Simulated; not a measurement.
## Cs (Im-3m, 1 atom in the cell): heat capacity C_V against temperature, fitted and tested on a withheld row

System: Cs (Im-3m, 1 atom in the cell), 1 Cs in the cell. Cell as run: a = 5.205, b = 5.205, c = 5.205 Å, angles 109.5, 109.5, 109.5°, 1 atoms. From the study “Cs (Im-3m, 1 atom in the cell): phonons and vibrational spectra”.

Method: DFT PBEsol, scalar-relativistic, plane waves, PAW; PAW set soft_1. Settings shared by all rows: cutoff 420 eV, 12×12×12 k-mesh, 4×4×4 q-mesh, Methfessel-Paxton occupations, smearing width 0.2 eV, PAW set soft 1. Spin-orbit coupling is left out, which can matter for the heavy elements here. These are harmonic frequencies at zero temperature: anharmonic shifts, linewidths and thermal expansion are left out.

Harmonic thermodynamic functions per atom, from the density of states. Interpolated from a 4×4×4 q mesh.

Computed values, one withheld:

| temperature (K) | heat capacity C_V (J/mol-atom/K) |
| --- | --- |
| 0 | 0.00 |
| 50 | 23.89 |
| 100 | ? |
| 200 | 24.87 |
| 300 | 24.91 |
| 400 | 24.92 |
| 500 | 24.93 |
| 600 | 24.93 |
| 700 | 24.93 |
| 800 | 24.93 |
| 900 | 24.93 |
| 1000 | 24.94 |

Choose a law, fit it, and give the withheld heat capacity C_V (temperature = 100 K).

**Law.** At high temperature the harmonic heat capacity approaches 3R as C_V = 3R (1 − Θ²/20T² + b/T⁴), a parabola in 1/T², with Θ the second-moment Debye temperature. Only rows above 0.85 × 3R are used. In symbols, C_V = c0 + c1 w + c2 w², w = 10⁴/T², with heat capacity C_V in J/mol-atom/K.

**Fit.** Least squares on 10 rows gives c0 = 24.9373, c1 = -0.26547 and c2 = 9.0895e-4.

| temperature (K) | w | computed | fit | computed − fit |
| --- | --- | --- | --- | --- |
| 50 | 4 | 23.89 | 23.890 | 0.000 |
| 200 | 0.25 | 24.87 | 24.871 | -0.001 |
| 300 | 0.11111 | 24.91 | 24.908 | 0.002 |
| 400 | 0.0625 | 24.92 | 24.921 | -0.001 |
| 500 | 0.04 | 24.93 | 24.927 | 0.003 |
| 600 | 0.027778 | 24.93 | 24.930 | 0.000 |
| 700 | 0.020408 | 24.93 | 24.932 | -0.002 |
| 800 | 0.015625 | 24.93 | 24.933 | -0.003 |
| 900 | 0.012346 | 24.93 | 24.934 | -0.004 |
| 1000 | 0.01 | 24.94 | 24.935 | 0.005 |

The intercept, 24.94, stands against 3R = 24.94 J/(mol K). From the linear term, Θ = √(−20 × 10⁴ c1 / c0) = 46.1 K.

**Prediction.** At temperature = 100 K, w = 1, so the law predicts 24.673 J/mol-atom/K. The computed value is 24.67 J/mol-atom/K, within one unit of its last digit of the prediction. The row lies between fitted rows, so this is an interpolation. The miss is of the size of the rounding of the printed values.

Measured cost: 2.2 min on 4 threads of Intel Xeon Platinum 8488C (Sapphire Rapids), shared host (DFPT phonons, PBEsol, Cs, 1 atom, k-mesh 12×12×12, cutoff 420 eV, q-mesh 4×4×4).

[Hosts, paths, dates, database ids (printed as entryN), source tags and the programs' standing remarks are cut or masked in the printed files.]
